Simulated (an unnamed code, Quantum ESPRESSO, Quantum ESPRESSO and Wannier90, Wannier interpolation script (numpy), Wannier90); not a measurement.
**InTe: spin Hall conductivity from Wannier functions**

Wanted: a Wannier model of InTe with spin–orbit coupling and its spin Hall conductivity.

Program: Quantum ESPRESSO and Wannier90. Level of theory: PBE, plane waves, spinors with spin–orbit coupling; Wannier interpolation. Results are calculated unless marked as measured.

This is a report of a sequence of runs, with most program output left out.

## Step 1: Set-up

It takes space group Fm-3m (No. 225, cubic). The conventional cell has a = 6.160 Å, b = 6.160 Å, c = 6.160 Å, α = 90.00°, β = 90.00°, γ = 90.00°. Nearest to In lie 6 Te at 3.08 Å. Nearest to Te lie 6 In at 3.08 Å. Farther neighbours and most contacts between anions are not listed.

The cell is taken from the Crystallography Open Database. 

## Step 2: SCF on spinors

Without spin–orbit coupling the spin Hall conductivity of a non-magnetic crystal vanishes, so the run uses two-component states. It also sets the energy scale for the windows of the Wannier step.

scf.in

```
&control
  calculation = 'scf', prefix = 'w', outdir = './tmp', pseudo_dir = './pseudo'
/
&system
  ibrav = 0, nat = 2, ntyp = 2
  ecutwfc = 54
  occupations = 'smearing', smearing = 'fd', degauss = 0.003675
  nbnd = 39
  noncolin = .true., lspinorb = .true.
/
&electrons
  conv_thr = 1e-09, mixing_beta = 0.4, mixing_mode = 'local-TF', electron_maxstep = 100
/
CELL_PARAMETERS angstrom
 0.00000000 3.08000000 3.08000000
 3.08000000 0.00000000 3.08000000
 3.08000000 3.08000000 0.00000000
ATOMIC_SPECIES
 In 1.0 In.upf
 Te 1.0 Te.upf
ATOMIC_POSITIONS crystal
 In 0.00000000 0.00000000 0.00000000
 Te 0.50000000 0.50000000 0.50000000
K_POINTS automatic
 6 6 6 0 0 0
```

On the command line:

```
OMP_NUM_THREADS=1 mpirun -n 4 pw.x -nk 4 -in scf.in > scf.out
```

Wall time 14 s (4 MPI ranks of Intel Xeon Platinum 8488C (Sapphire Rapids), shared host).

Numbers from this step:

| Item | Value |
| --- | --- |
| Fermi energy | 10.05 eV |

The run, held to time reversal, converged; its Fermi energy lies at 10.05 eV on this program's zero.

## Step 3: States along a path

A path that lies mostly off the mesh serves as the test of the interpolation.

bands.in

```
&control
  calculation = 'bands', prefix = 'w', outdir = './tmp', pseudo_dir = './pseudo', verbosity = 'low'
/
&system
  ibrav = 0, nat = 2, ntyp = 2
  ecutwfc = 54
  occupations = 'smearing', smearing = 'fd', degauss = 0.003675
  nbnd = 39
  noncolin = .true., lspinorb = .true.
/
&electrons
  conv_thr = 1e-09, mixing_beta = 0.4, mixing_mode = 'local-TF', electron_maxstep = 100, diago_full_acc = .true.
/
CELL_PARAMETERS angstrom
 0.00000000 3.08000000 3.08000000
 3.08000000 0.00000000 3.08000000
 3.08000000 3.08000000 0.00000000
ATOMIC_SPECIES
 In 1.0 In.upf
 Te 1.0 Te.upf
ATOMIC_POSITIONS crystal
 In 0.00000000 0.00000000 0.00000000
 Te 0.50000000 0.50000000 0.50000000
K_POINTS crystal_b
6
 0.00000000 0.00000000 0.00000000 10
 0.50000000 0.00000000 0.50000000 10
 0.62500000 0.25000000 0.62500000 10
 0.37500000 0.37500000 0.75000000 10
 0.00000000 0.00000000 0.00000000 10
 0.50000000 0.50000000 0.50000000 10
```

On the command line:

```
OMP_NUM_THREADS=1 mpirun -n 4 pw.x -nk 4 -in bands.in > bands.out
```

Run time: 34 s. Hardware: 4 MPI ranks; 2.3 min of CPU time.

## Step 4: Non-self-consistent run

This interface needs every point of a uniform mesh, without symmetry, and many empty states for the outer window.

nscf.in

```
&control
  calculation = 'nscf', prefix = 'w', outdir = './tmp', pseudo_dir = './pseudo', verbosity = 'low'
/
&system
  ibrav = 0, nat = 2, ntyp = 2
  ecutwfc = 54
  occupations = 'smearing', smearing = 'fd', degauss = 0.003675
  nbnd = 46
  noncolin = .true., lspinorb = .true.
  nosym = .true., noinv = .true.
/
&electrons
  conv_thr = 1e-09, mixing_beta = 0.4, mixing_mode = 'local-TF', electron_maxstep = 100, diago_full_acc = .true.
/
CELL_PARAMETERS angstrom
 0.00000000 3.08000000 3.08000000
 3.08000000 0.00000000 3.08000000
 3.08000000 3.08000000 0.00000000
ATOMIC_SPECIES
 In 1.0 In.upf
 Te 1.0 Te.upf
ATOMIC_POSITIONS crystal
 In 0.00000000 0.00000000 0.00000000
 Te 0.50000000 0.50000000 0.50000000
K_POINTS crystal
64
 0.0000000000 0.0000000000 0.0000000000 0.01562500
 0.0000000000 0.0000000000 0.2500000000 0.01562500
 0.0000000000 0.0000000000 0.5000000000 0.01562500
 ... (the rest of the uniform mesh)
```

On the command line:

```
OMP_NUM_THREADS=1 mpirun -n 4 pw.x -nk 4 -in nscf.in > nscf.out
```

Wall time 56 s (4 MPI ranks).

## Step 5: The interface to Wannier90

Overlaps between neighbouring points give spreads and the position operator; the spin matrices serve the spin current.

pw2wan.in

```
&inputpp
  outdir = './tmp', prefix = 'w', seedname = 'w'
  write_mmn = .true., write_amn = .true., write_spn = .true., spn_formatted = .true.
/
```

On the command line:

```
OMP_NUM_THREADS=1 mpirun -n 4 pw2wannier90.x -in pw2wan.in > pw2wannier90.out
```

It took 8.3 s on 4 MPI ranks.

## Step 6: Subspace and localisation

Wannier90 first disentangles the subspace, then fixes the gauge.

w.win

```
num_wann = 16
num_bands = 26
exclude_bands = 1-20
dis_win_max = 18.28
dis_froz_max = 12.26
dis_num_iter = 200
dis_conv_tol = 1e-7
dis_mix_ratio = 0.8
num_iter = 200
conv_tol = 1e-6
conv_window = 4
num_print_cycles = 50
guiding_centres = true
spinors = true
spn_formatted = true
write_u_matrices = true
begin projections
f=0.000000,0.000000,0.000000:s;p
f=0.500000,0.500000,0.500000:s;p
end projections
begin unit_cell_cart
ang
 0.00000000 3.08000000 3.08000000
 3.08000000 0.00000000 3.08000000
 3.08000000 3.08000000 0.00000000
end unit_cell_cart
begin atoms_frac
In 0.00000000 0.00000000 0.00000000
Te 0.50000000 0.50000000 0.50000000
end atoms_frac
mp_grid = 4 4 4
begin kpoints
 0.0000000000 0.0000000000 0.0000000000
 0.0000000000 0.0000000000 0.2500000000
 0.0000000000 0.0000000000 0.5000000000
 ... (the rest of the uniform mesh)
end kpoints
```

On the command line:

```
OMP_NUM_THREADS=1 mpirun -n 4 wannier90.x w > wannier90.out
```

Read from the output:

```yaml
gauge_invariant_spread: 32.70 Å²
diagonal_spread: 0.01001 Å²
off_diagonal_spread: 16.43 Å²
total_spread: 49.14 Å²
```

## Step 7: Check of the interpolation

Before any sum the model is held against the path.

w.win

```
(the same file with)
geninterp = true
```

On the command line:

```
OMP_NUM_THREADS=1 postw90.x w > geninterp.out
```

Wannier model against the run's bands. The electronic bands at the labelled points (eV, zero at the Fermi level; # counts the bands kept):

| point | #5 | #6 | #7 | #8 | #9 | #10 | #11 | #12 |
| --- | --- | --- | --- | --- | --- | --- | --- | --- |
| Γ | -1.20 | -1.20 | -1.20 | -1.20 | 5.02 | 5.02 | 5.76 | 5.76 |
| halfway | -2.15 | -2.15 | -0.53 | -0.53 | 3.87 | 3.87 | 5.46 | 5.46 |
| X | -3.37 | -3.37 | -2.90 | -2.90 | 2.93 | 2.93 | 6.72 | 6.72 |
| halfway | -2.99 | -2.98 | -2.12 | -2.09 | 3.40 | 3.43 | 5.84 | 5.96 |
| U | -2.52 | -2.50 | -1.15 | -1.10 | 4.27 | 4.42 | 4.73 | 4.84 |
| halfway | -3.63 | -3.62 | 0.34 | 0.38 | 2.44 | 2.48 | 5.39 | 5.44 |
| K | -2.55 | -2.53 | -1.18 | -1.14 | 4.38 | 4.42 | 4.82 | 4.85 |
| halfway | -1.04 | -1.01 | 1.58 | 1.59 | 2.13 | 2.24 | 2.61 | 2.75 |
| Γ | -1.20 | -1.20 | -1.20 | -1.20 | 5.02 | 5.02 | 5.76 | 5.76 |
| halfway | -1.12 | -1.12 | 0.77 | 0.77 | 3.07 | 3.07 | 3.52 | 3.52 |
| L | -0.97 | -0.97 | 1.26 | 1.26 | 2.00 | 2.00 | 2.25 | 2.25 |

The same for DFT:

```csv
point,#5,#6,#7,#8,#9,#10,#11,#12
Γ,-1.20,-1.20,-1.20,-1.20,5.02,5.02,5.71,5.71
X,-3.37,-3.37,-2.90,-2.90,2.93,2.93,6.72,6.72
U,-2.63,-2.63,-1.26,-1.26,4.16,4.16,4.91,4.91
K,-2.63,-2.63,-1.26,-1.26,4.16,4.16,4.91,4.91
Γ,-1.20,-1.20,-1.20,-1.20,5.02,5.02,5.71,5.71
L,-0.97,-0.97,1.26,1.26,2.00,2.00,2.25,2.25
```

Read from the output:

```yaml
miss_along_the_path_near_the_fermi_energy_r_m_s: 0.0497 eV
miss_along_the_path_near_the_fermi_energy_largest: 0.2373 eV
```

## Step 8: Sums over the zone

Now the model is summed over the zone. Several meshes show the convergence; the finer ones use the symmetry of the state to skip equivalent points.

A script takes Wannier90's subspace and gauge as they are, with no iterations of its own, and reads the exact spin matrices. Pairs of states closer than 0.02 eV are damped in the spin and orbital sums (the key broadening serves the optics alone). Meshes are rounded to multiples of the Wannier mesh, and the results are averaged over the point group, which imposes its zeros and equalities. 

berry.in

```
seed = w
model = wannier90
reduce_mesh = true
fermi_energy = 10.05205
temperature = 300
threads = 4
electrons = 9
meshes = 28 28 28  60 60 60  88 88 88
outer_window = -2.62 18.28
frozen_window = -2.62 12.26
broadening = 0.1
```

On the command line:

```
python berry.py berry.in
```

Run time: 8.7 s. Hardware: 4 threads; peak memory 0.12 GiB.

Counting electrons on the dense mesh moves the Fermi energy by +71 meV from the typed one; the mesh and smearing of the self-consistent run and the miss of the model all enter. All sums of the script use the moved value.

The model follows the run's bands within 1.5 eV of the Fermi energy to 50 meV r.m.s. and 237 meV at worst, inside the 50 and 400 meV that were set as limits.

On the meshes from coarse to fine the spin Hall component z:xy at 300 K reads 67, 56 and 48 (hbar/e) S/cm. The last step changes it by about 15 %, so the sum is not converged.

T = 300 K, mesh [88, 88, 88]. The spin Hall conductivity, z:xy = x:yz = y:zx by shift of the Fermi energy, zero at the neutral filling:

```
shift of the Fermi energy (eV)  spin Hall conductivity, z:xy = x:yz = y:zx ((hbar/e) S/cm)
                         -1.50                                                         198
                         -1.40                                                         136
                         -1.30                                                        61.3
                         -1.20                                                        13.8
                         -1.10                                                        38.6
                         -1.00                                                        52.4
                         -0.90                                                        58.2
                         -0.80                                                        60.6
                         -0.65                                                        60.3
                         -0.55                                                        58.6
                         -0.45                                                        56.3
                         -0.35                                                        55.1
                         -0.25                                                        53.3
                         -0.15                                                        48.4
                         -0.05                                                          46
                          0.00                                                        48.3
                          0.05                                                        50.6
                          0.15                                                        58.1
                          0.25                                                        62.8
                          0.35                                                        70.6
                          0.45                                                        66.7
                          0.55                                                        70.7
                          0.65                                                          87
                          0.80                                                         118
                          0.90                                                         136
                          1.00                                                         156
                          1.10                                                         181
                          1.20                                                         231
                          1.30                                                         354
                          1.40                                                         434
                          1.50                                                         410
```

## Step 9: Spin Hall conductivity by postw90

postw90 gives one component by its own formula, as a check of size and sign.

w.win

```
(the same file with)
berry = true
berry_task = shc
shc_method = qiao
berry_kmesh = 36 36 36
shc_alpha = 1
shc_beta = 2
shc_gamma = 3
kubo_adpt_smr = false
kubo_smr_fixed_en_width = 0.1
fermi_energy_min = 9.0520
fermi_energy_max = 11.0520
fermi_energy_step = 0.1
```

On the command line:

```
OMP_NUM_THREADS=1 mpirun -n 4 postw90.x w > shc.out
```

T = 0 K, mesh [36, 36, 36]. Spin Hall conductivity, z:xy against shift of the Fermi energy, zero at the Fermi energy typed for the model:

| shift of the Fermi energy (eV) | spin Hall conductivity, z:xy ((hbar/e) S/cm) |
| --- | --- |
| -1.000 | 64.2 |
| -0.900 | 70.4 |
| -0.800 | 71.4 |
| -0.700 | 72.1 |
| -0.600 | 72 |
| -0.500 | 70.9 |
| -0.400 | 69 |
| -0.300 | 68.8 |
| -0.200 | 69.4 |
| -0.100 | 64.9 |
| 0.000 | 67.2 |
| 0.100 | 64.9 |
| 0.200 | 66.4 |
| 0.300 | 70 |
| 0.400 | 80.3 |
| 0.500 | 78.9 |
| 0.600 | 90.1 |
| 0.700 | 93.7 |
| 0.800 | 100 |
| 0.900 | 118 |
| 1.000 | 138 |

The scan is centred on the Fermi energy typed for the model. At zero temperature and on this coarse mesh it is a rough check: at zero shift it gives 67.2, and the dense sum at 300 K gave 48.3 for this component, at a Fermi energy moved by +71 meV. The two also damp close pairs of states differently (0.1 and 0.02 eV), which matters where spin–orbit splittings are that small.

## Step 10: Outcome

```yaml
spin_hall_conductivity_z_xy_spin_current_field_at_300_k: 48 (hbar/e) S/cm
wannier_functions: 16, miss along the path 50 meV r.m.s. near the Fermi energy
```

The spin Hall conductivity z:xy is 48 (hbar/e) S/cm (in doubt, see below). In doubt: the spin Hall value (not converged in the mesh; on the coarsest mesh the averaging over the point group removed a part that isn't small against it; a trial orbital is missing at some k-point). Only the intrinsic part is computed; wherever there are carriers, scattering adds side-jump and skew parts of either sign.

[Logs and program files are shortened in this print: banners, set-up blocks, solver, clock and traceback lines can be left out without a mark of their own.]

[Logs are printed without paths, hosts, clocks, repeated set-up lines and the standing remarks that a program may print on its own settings, such as how far it seeks lower states.]

[Hosts, paths, dates, database ids (printed as entryN), source tags and the programs' standing remarks are cut or masked in the printed files.]

[Where a cell is said to come from a database of computed structures, the database is the Materials Project.]

[Lattice constants of own cells that a recipe calls measured were typed without a cited source.]

[This study's Quantum ESPRESSO runs used version 7.5.]
